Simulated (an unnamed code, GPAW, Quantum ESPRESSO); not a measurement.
# Bilayer TlF: surface electronic structure, part 5 of 7

How far below the vacuum do the levels of bilayer TlF lie, and where along the normal do they sit? Spin–orbit coupling is left out of the bands unless a step names it.

unnamed code, Quantum ESPRESSO 7.5 and GPAW 26.7.0; DFT, LDA, plane-wave PAW, default files, scalar-relativistic (the session's first sound run).

So far. Step 3 (Relaxation): Moves this large partly reflect the lattice, which isn't this functional's own: the parent crystal stands at -1.9 GPa. Step 4 (Layer-resolved bands, DOS and potential): The largest force component on a free atom is 0.040 eV/Å, a little over the usual target of 0.03 eV/Å.

### 8. Quantum ESPRESSO: bands

Level of this step: DFT, LDA, plane waves, ultrasoft GBRV pseudopotentials, scalar-relativistic (Quantum ESPRESSO).

The bands are solved at chosen points on the fixed potential, and their plane-wave coefficients give each state's share by layer.

File bands.in:

```
&control
  calculation = 'bands'
  prefix = 'pes'
  outdir = './tmp'
  pseudo_dir = './pp'
  verbosity = 'high'
/
&system
  ibrav = 0
  nat = 4
  ntyp = 2
  ecutwfc = 40.0
  ecutrho = 200.0
  occupations = 'smearing'
  nbnd = 28
  smearing = 'fd'
  degauss = 0.00147
/
&electrons
  conv_thr = 2.4e-08
  mixing_beta = 0.3
  electron_maxstep = 120
  mixing_mode = 'local-TF'
  diago_full_acc = .true.
/
ATOMIC_SPECIES
Tl 204.3800 tl_lda_v1.2.uspp.F.UPF
F 18.9984 f_lda_v1.4.uspp.F.UPF
CELL_PARAMETERS angstrom
 3.775825241 -0.000000000 0.000000000
 -0.222641726 3.769255485 0.000000000
 0.000000000 0.000000000 18.040000000
ATOMIC_POSITIONS crystal
Tl -0.000000000 0.000000000 0.581789126
F 0.500000000 0.500000000 0.549377708
Tl 0.500000000 0.500000000 0.418210874
F -0.000000000 -0.000000000 0.450622293
K_POINTS crystal
48
 0.50000000 0.00000000 0.00000000 1
 0.45833333 0.00000000 0.00000000 1
 0.41666667 0.00000000 0.00000000 1
 0.37500000 0.00000000 0.00000000 1
 0.33333333 0.00000000 0.00000000 1
 0.29166667 0.00000000 0.00000000 1
 ! [... 40 more points ...]
 0.05555556 0.05555556 0.00000000 1
 0.02777778 0.02777778 0.00000000 1
```

On the command line:

```sh
$ OMP_NUM_THREADS=1 mpirun -n 4 pw.x -nk 4 -in bands.in > bands.out
```

The program printed:

```text
[banner, memory and clock lines left out]
Program PWSCF v.7.5 starts

          URL

     Atomic positions and unit cell read from directory:
     ./tmp/pes.save/

     Message from routine setup:
     using ibrav=0 with symmetry is DISCOURAGED, use correct ibrav instead

     G-vector sticks info

     bravais-lattice index     =            0
     lattice parameter (alat)  =       7.1353  a.u.
     unit-cell volume          =    1732.6091 (a.u.)^3
     number of atoms/cell      =            4
     number of atomic types    =            2
     number of electrons       =        40.00
     number of Kohn-Sham states=           28
     kinetic-energy cutoff     =      40.0000  Ry
     charge density cutoff     =     200.0000  Ry
     Exchange-correlation=  SLA  PZ   NOGX NOGC
                           (   1   1   0   0   0   0   0)

     celldm(1)=   7.135276  celldm(2)=   0.000000  celldm(3)=   0.000000
     celldm(4)=   0.000000  celldm(5)=   0.000000  celldm(6)=   0.000000

     crystal axes: (cart. coord. in units of alat)
               a(1) = (   1.000000  -0.000000   0.000000 )
               a(2) = (  -0.058965   0.998260   0.000000 )
               a(3) = (   0.000000   0.000000   4.777763 )

     reciprocal axes: (cart. coord. in units 2 pi/alat)
               b(1) = (  1.000000  0.059068 -0.000000 )
               b(2) = (  0.000000  1.001743 -0.000000 )
               b(3) = ( -0.000000 -0.000000  0.209303 )

     PseudoPot. # 1 for Tl read from file:
     ./pp/tl_lda_v1.2.uspp.F.UPF
     Pseudo is Ultrasoft + core correction, Zval = 13.0
     Generated by new atomic code, or converted to UPF format
     Using radial grid of  899 points,  6 beta functions with:
                l(1) =   0
                l(2) =   0
                l(3) =   1
                l(4) =   1
                l(5) =   2
                l(6) =   2
     Q(r) pseudized with  6 coefficients,  rinner =    1.100   1.100   1.100
                                                       1.100   1.100

     PseudoPot. # 2 for F  read from file:
     ./pp/f_lda_v1.4.uspp.F.UPF
     Pseudo is Ultrasoft, Zval =  7.0
     Generated by new atomic code, or converted to UPF format
     Using radial grid of  799 points,  4 beta functions with:
                l(1) =   0
                l(2) =   0
                l(3) =   1
                l(4) =   1
     Q(r) pseudized with  8 coefficients,  rinner =    0.950   0.950   0.950

     atomic species   valence    mass     pseudopotential
     Tl               13.00   204.38000     Tl( 1.00)
     F                 7.00    18.99840     F ( 1.00)

      4 Sym. Ops., with inversion, found ( 2 have fractional translation)

                                    s                        frac. trans.

      isym =  1     identity

 cryst.   s( 1) = (     1          0          0      )
                  (     0          1          0      )
                  (     0          0          1      )

 cart.    s( 1) = (  1.0000000 -0.0000000  0.0000000 )
                  (  0.0000000  1.0000000  0.0000000 )
                  (  0.0000000  0.0000000  1.0000000 )

      isym =  2     180 deg rotation - cart. axis [0,0,1]

 cryst.   s( 2) = (    -1          0          0      )
                  (     0         -1          0      )
                  (     0          0          1      )

 cart.    s( 2) = ( -1.0000000  0.0000000  0.0000000 )
                  (  0.0000000 -1.0000000  0.0000000 )
                  (  0.0000000  0.0000000  1.0000000 )

      isym =  3     inversion

 cryst.   s( 3) = (    -1          0          0      )    f =(  0.5000000 )
                  (     0         -1          0      )       (  0.5000000 )
                  (     0          0         -1      )       ( -0.0000000 )

 cart.    s( 3) = ( -1.0000000  0.0000000  0.0000000 )    f =(  0.4705175 )
                  (  0.0000000 -1.0000000  0.0000000 )       (  0.4991300 )
                  (  0.0000000  0.0000000 -1.0000000 )       ( -0.0000000 )

      isym =  4     inv. 180 deg rotation - cart. axis [0,0,1]

 cryst.   s( 4) = (     1          0          0      )    f =( -0.5000000 )
                  (     0          1          0      )       ( -0.5000000 )
                  (     0          0         -1      )       ( -0.0000000 )

 cart.    s( 4) = (  1.0000000 -0.0000000  0.0000000 )    f =( -0.4705175 )
                  (  0.0000000  1.0000000  0.0000000 )       ( -0.4991300 )
                  (  0.0000000  0.0000000 -1.0000000 )       ( -0.0000000 )

   Cartesian axes

     site n.     atom                  positions (alat units)
         1        Tl     tau(   1) = (   0.0000000   0.0000000   2.7796508  )
         2        F      tau(   2) = (   0.4705175   0.4991300   2.6247968  )
         3        Tl     tau(   3) = (   0.4705175   0.4991300   1.9981126  )
         4        F      tau(   4) = (   0.0000000   0.0000000   2.1529667  )

   Crystallographic axes

     site n.     atom                  positions (cryst. coord.)
         1        Tl     tau(   1) = (  0.0000000  0.0000000  0.5817891  )
         2        F      tau(   2) = (  0.5000000  0.5000000  0.5493777  )
         3        Tl     tau(   3) = (  0.5000000  0.5000000  0.4182109  )
         4        F      tau(   4) = (  0.0000000  0.0000000  0.4506223  )

     number of k points=    48  Fermi-Dirac smearing, width (Ry)=  0.0015
                       cart. coord. in units 2pi/alat
        k(    1) = (   0.5000000   0.0295339   0.0000000), wk =   0.0416667
        k(    2) = (   0.4583333   0.0270728   0.0000000), wk =   0.0416667
        k(    3) = (   0.4166667   0.0246116   0.0000000), wk =   0.0416667
        k(    4) = (   0.3750000   0.0221504   0.0000000), wk =   0.0416667
        k(    5) = (   0.3333333   0.0196893   0.0000000), wk =   0.0416667
        k(    6) = (   0.2916667   0.0172281   0.0000000), wk =   0.0416667
        k(    7) = (   0.2500000   0.0147670   0.0000000), wk =   0.0416667
        k(    8) = (   0.2083333   0.0123058   0.0000000), wk =   0.0416667
        k(    9) = (   0.1666667   0.0098446   0.0000000), wk =   0.0416667
        k(   10) = (   0.1250000   0.0073835   0.0000000), wk =   0.0416667
        k(   11) = (   0.0833333   0.0049223   0.0000000), wk =   0.0416667
        k(   12) = (   0.0416667   0.0024612   0.0000000), wk =   0.0416667
        k(   13) = (   0.0000000   0.0000000   0.0000000), wk =   0.0416667
        k(   14) = (   0.0277778  -0.0261854   0.0000000), wk =   0.0416667
        k(   15) = (   0.0555556  -0.0523708   0.0000000), wk =   0.0416667
        k(   16) = (   0.0833333  -0.0785563   0.0000000), wk =   0.0416667
[...]
cryst. coord.
[...]

     Check: negative core charge=   -0.000006

     The potential is recalculated from file :
     ./tmp/pes.save/charge-density

     negative rho (up, down):  1.025E-01 0.000E+00
     Starting wfcs are   26 randomized atomic wfcs +    2 random wfcs

     Band Structure Calculation
     Davidson diagonalization with overlap

     Computing kpt #:     1  of    12 on this pool

     Computing kpt #:     2  of    12 on this pool

     Computing kpt #:     3  of    12 on this pool

     Computing kpt #:     4  of    12 on this pool

     Computing kpt #:     5  of    12 on this pool

     Computing kpt #:     6  of    12 on this pool

     Computing kpt #:     7  of    12 on this pool

     Computing kpt #:     8  of    12 on this pool

     Computing kpt #:     9  of    12 on this pool

     Computing kpt #:    10  of    12 on this pool

     Computing kpt #:    11  of    12 on this pool

     Computing kpt #:    12  of    12 on this pool

     ethr =  6.00E-11,  avg # of iterations = 67.0

     End of band structure calculation

          k = 0.5000 0.0295 0.0000 (  7418 PWs)   bands (ev):

   -22.8805 -22.8805 -11.2376 -11.2376 -11.1666 -11.1666 -11.1124 -11.1124
   -10.9835 -10.9835 -10.9683 -10.9683  -7.1783  -7.1783  -4.6282  -4.6282
    -4.4604  -4.4604  -2.4809  -2.4809   0.9389   0.9389   3.9229   3.9229
     5.6324   5.6324   6.0174   6.0174

          k = 0.4583 0.0271 0.0000 (  7396 PWs)   bands (ev):

   -22.8963 -22.8662 -11.2385 -11.2369 -11.1681 -11.1611 -11.1116 -11.1093
   -10.9881 -10.9836 -10.9694 -10.9670  -7.1893  -7.1560  -4.6414  -4.6289
    -4.5005  -4.4333  -2.5645  -2.4708   0.9962   1.0302   3.7171   4.0238
     5.4832   5.5087   6.0724   6.3533

          k = 0.4167 0.0246 0.0000 (  7409 PWs)   bands (ev):

   -22.9131 -22.8536 -11.2400 -11.2364 -11.1658 -11.1517 -11.1082 -11.1034
   -10.9984 -10.9857 -10.9728 -10.9644  -7.1908  -7.1209  -4.6669  -4.6446
    -4.5530  -4.4195  -2.7168  -2.5196   1.1915   1.2554   3.4737   3.9742
     5.1418   5.4723   6.3490   6.4806

          k = 0.3750 0.0222 0.0000 (  7406 PWs)   bands (ev):

   -22.9307 -22.8428 -11.2420 -11.2358 -11.1598 -11.1389 -11.1035 -11.0973
   -11.0108 -10.9889 -10.9774 -10.9610  -7.1841  -7.0716  -4.7024  -4.6756
    -4.6152  -4.4180  -2.9189  -2.6018   1.4916   1.5821   3.2401   3.8212
     4.8133   5.4483   6.4228   6.4906

          k = 0.3333 0.0197 0.0000 (  7405 PWs)   bands (ev):

   -22.9484 -22.8338 -11.2442 -11.2354 -11.1508 -11.1242 -11.0993 -11.0962
   -11.0192 -10.9951 -10.9788 -10.9576  -7.1705  -7.0069  -4.7451  -4.7250
    -4.6801  -4.4274  -3.1499  -2.6944   1.8376   1.9658   3.0669   3.6531
     4.5166   5.3391   6.2634   6.5460

          k = 0.2917 0.0172 0.0000 (  7389 PWs)   bands (ev):

   -22.9659 -22.8265 -11.2464 -11.2361 -11.1402 -11.1206 -11.0968 -11.0934
[...]
4.2592   5.1700   6.0437   6.5930

          k = 0.2500 0.0148 0.0000 (  7384 PWs)   bands (ev):

[...]
4.0610   4.9919   5.8436   6.6244

          k = 0.2083 0.0123 0.0000 (  7377 PWs)   bands (ev):

[...]
4.0889   4.8420   5.6841   6.6486

          k = 0.1667 0.0098 0.0000 (  7378 PWs)   bands (ev):

[...]
4.5304   4.8505   5.5972   6.6693

          k = 0.1250 0.0074 0.0000 (  7386 PWs)   bands (ev):

[...]
4.9278   5.3112   5.6973   6.6893

          k = 0.0833 0.0049 0.0000 (  7396 PWs)   bands (ev):

[...]
5.0505   5.8667   6.0903   6.7155

          k = 0.0417 0.0025 0.0000 (  7408 PWs)   bands (ev):

[...]
5.0559   6.3205   6.4985   6.7785

          k = 0.0000 0.0000 0.0000 (  7395 PWs)   bands (ev):

[...]
5.0515   6.4781   6.6355   6.8703

          k = 0.0278-0.0262 0.0000 (  7387 PWs)   bands (ev):

[...]
5.0554   6.4090   6.5404   6.7104

          k = 0.0556-0.0524 0.0000 (  7409 PWs)   bands (ev):

[...]
5.0611   6.2205   6.3077   6.3794

          k = 0.0833-0.0786 0.0000 (  7387 PWs)   bands (ev):

[...]
5.0450   5.9519   6.0113   6.0356

          k = 0.1111-0.1047 0.0000 (  7389 PWs)   bands (ev):

[...]
k = 0.1389-0.1309 0.0000 (  7375 PWs)   bands (ev):

[...]
k = 0.1667-0.1571 0.0000 (  7385 PWs)   bands (ev):

[...]
k = 0.1944-0.1833 0.0000 (  7375 PWs)   bands (ev):

[...]
k = 0.2222-0.2095 0.0000 (  7385 PWs)   bands (ev):

[...]
k = 0.2500-0.2357 0.0000 (  7372 PWs)   bands (ev):

[...]
k = 0.2778-0.2619 0.0000 (  7382 PWs)   bands (ev):

[...]
k = 0.3056-0.2880 0.0000 (  7400 PWs)   bands (ev):

[...]
k = 0.3333-0.3142 0.0000 (  7404 PWs)   bands (ev):

[...]
k = 0.3611-0.3404 0.0000 (  7414 PWs)   bands (ev):

[...]
k = 0.3889-0.3666 0.0000 (  7426 PWs)   bands (ev):

[...]
k = 0.4167-0.3928 0.0000 (  7428 PWs)   bands (ev):

[...]
k = 0.4444-0.4190 0.0000 (  7416 PWs)   bands (ev):

[...]
k = 0.4722-0.4452 0.0000 (  7426 PWs)   bands (ev):

[...]
k = 0.5000-0.4713 0.0000 (  7416 PWs)   bands (ev):

[...]
k = 0.4722 0.5009 0.0000 (  7412 PWs)   bands (ev):

[...]
k = 0.4444 0.4715 0.0000 (  7414 PWs)   bands (ev):

[...]
k = 0.4167 0.4420 0.0000 (  7392 PWs)   bands (ev):

[...]
k = 0.2222 0.2357 0.0000 (  7406 PWs)   bands (ev):

[...]
4.0911   4.4933   4.5724   5.5196

          k = 0.1944 0.2063 0.0000 (  7400 PWs)   bands (ev):

[...]
4.3834   4.4204   4.6458   5.3790

          k = 0.1667 0.1768 0.0000 (  7400 PWs)   bands (ev):

[...]
4.5491   4.7137   4.7769   5.3829

          k = 0.1389 0.1473 0.0000 (  7388 PWs)   bands (ev):

[...]
4.7970   4.8041   5.1548   5.5970

          k = 0.1111 0.1179 0.0000 (  7412 PWs)   bands (ev):

[...]
4.9899   5.1763   5.5443   5.9225

          k = 0.0833 0.0884 0.0000 (  7412 PWs)   bands (ev):

[...]
-11.0076 -10.9779 -10.9481 -10.9456  -7.0654  -6.5127  -5.0166  -5.0116
    -4.9675  -4.5571  -4.2746  -3.0065   1.8185   2.3680   3.4608   4.4794
     5.0609   5.5741   5.9284   6.2394

          k = 0.0556 0.0589 0.0000 (  7415 PWs)   bands (ev):

   -23.0295 -22.8100 -11.2755 -11.2540 -11.2299 -11.1055 -11.0864 -11.0103
   -10.9986 -10.9764 -10.9401 -10.9326  -7.0436  -6.4044  -5.1144  -4.9945
    -4.9931  -4.5509  -4.4676  -3.0309   1.7439   2.2933   3.3805   4.4055
     5.0667   5.9722   6.2768   6.5425

          k = 0.0278 0.0295 0.0000 (  7399 PWs)   bands (ev):

   -23.0346 -22.8091 -11.2813 -11.2578 -11.2360 -11.1040 -11.0840 -11.0120
   -10.9895 -10.9754 -10.9367 -10.9224  -7.0266  -6.3209  -5.1826  -5.0113
    -4.9790  -4.6039  -4.5473  -3.0445   1.6993   2.2463   3.3319   4.3594
     5.0566   6.3193   6.5361   6.7870

     XML data file, pseudopotentials, collected wavefunctions

```

A(k,E), total over k along the path and E. Zero: valence-band maximum.

Ten even steps from '_' (0.06 eV⁻¹) to '@' (3.93 eV⁻¹), each cell a mean:
```
__..::::==++--::::==**%%##++----==++++++==..::--++##@@==--::
==--::--++::::::::..::++##**----::........::::..++%%--..::::
::----====--::::::--::::--==##**==----::..::==%%**--::--::::
____::--::............::--++==--==****##%%%%%%**++--::......
____..====----------====------==++++========----::--==------
__..==..::----------::________..____________________..::----
====..______________________________________________________
::__________________________________________________________
____________________________________________________________
____________________________________________________________
____________________________________________________________
____________________________________________________________
==--::__________________....::....______....::::::..________
::--==----::::::::::::--::----==========++++==--==----::::::
__....--::............::--::::::..::::............--::......
==------====::::::------::::::....______..::::--::::--==--::
@@@@@@@@@@%%@@@@@@%%%%%%####****++======++****####%%%%%%%%@@
......::==++**##**++++====----==++**##**++==--========++**##
__________....::..........::--==##@@@@@@##--::....____....::
______..::----------------==++++--....::--++==::....::------
==++++++==----------------::..____________..::==++====------
........____________________________________________________
```
Columns: k along the path (Å⁻¹) from 0 to 3.19 (not evenly spaced); rows upwards: E (eV) from -5.38 to 7.41.

Peaks of A(k,E) at the labelled points: for each region the eleven nearest the zero at most, each over 6 % of that point's highest, and the highest may be left out; weight and spread sum the levels within three half widths or 0.3 eV, so near peaks share levels. Peaks of the spectral function, the first 40 of 79 rows:

```
point  weight on  E (eV)  A (1/eV)  weight near the peak  rms spread of levels (eV)
    S      total    -4.7     3.229                     2                          0
    S      total   -2.06     5.467                     4                      0.084
    S      total       0     3.264                     2                          0
    S      total    3.42     3.224                     2                          0
    S      total     6.4     3.248                     2                          0
    S        top    -4.7     1.347                 0.834                          0
    S        top   -2.06     2.228                 1.627                      0.084
    S        top       0     1.539                 0.946                          0
    S        top    3.42     1.444                 0.896                          0
    S        top     6.4      1.41                 0.871                          0
    S     middle    -4.7     0.996                 0.616                          0
    S     middle   -2.06       2.1                 1.542                      0.084
    S     middle       0     0.579                 0.347                          0
    S     middle    3.42     0.605                 0.375                          0
    S     middle     6.4     0.657                 0.408                          0
    Γ      total   -4.54     1.781                     1                          0
    Γ      total   -3.82     1.879                     1                          0
    Γ      total   -2.52     4.647                     5                      0.244
    Γ      total   -2.16     3.898                     5                      0.244
    Γ      total   -0.58     1.707                     1                          0
    Γ      total    4.18      1.83                     2                      0.273
    Γ      total     4.7     1.866                     2                      0.273
    Γ      total     5.8     1.753                     1                          0
    Γ      total    6.82     1.796                     1                          0
    Γ        top   -4.54     0.754                 0.423                          0
    Γ        top   -3.82     0.788                 0.419                          0
    Γ        top   -2.52     1.959                 2.153                      0.245
    Γ        top   -2.16     1.716                 2.153                      0.245
    Γ        top   -0.58     0.735                 0.431                          0
    Γ        top    4.18     0.754                 0.858                      0.273
    Γ        top     4.7     0.796                 0.858                      0.273
    Γ        top    5.78      0.15                 0.062                          0
    Γ        top    6.82     0.317                 0.169                          0
    Γ     middle   -4.54     0.433                 0.237                          0
    Γ     middle    -3.8     0.513                 0.267                          0
    Γ     middle   -2.52     1.607                 1.808                      0.249
    Γ     middle   -2.16     1.426                 1.808                      0.249
    Γ     middle   -0.58     0.361                 0.202                          0
    Γ     middle    4.16     0.378                 0.345                      0.263
    Γ     middle     4.7     0.248                 0.345                      0.263
```

Levels are drawn here with a half width of 0.2 eV, so heights of A(k,E) don't compare between steps with other widths.

(Part 5 of 7 ends here.)

[Logs are printed without paths, hosts, clocks, repeated set-up lines and the standing remarks that a program may print on its own settings, such as how far it seeks lower states.]

[Hosts, paths, dates, database ids (printed as entryN), source tags and the programs' standing remarks are cut or masked in the printed files.]

[Maps of the electrostatic potential energy from the unnamed code leave out the sawtooth potential of an applied field or a dipole correction, so their vacuum need not be flat; work functions include it.]
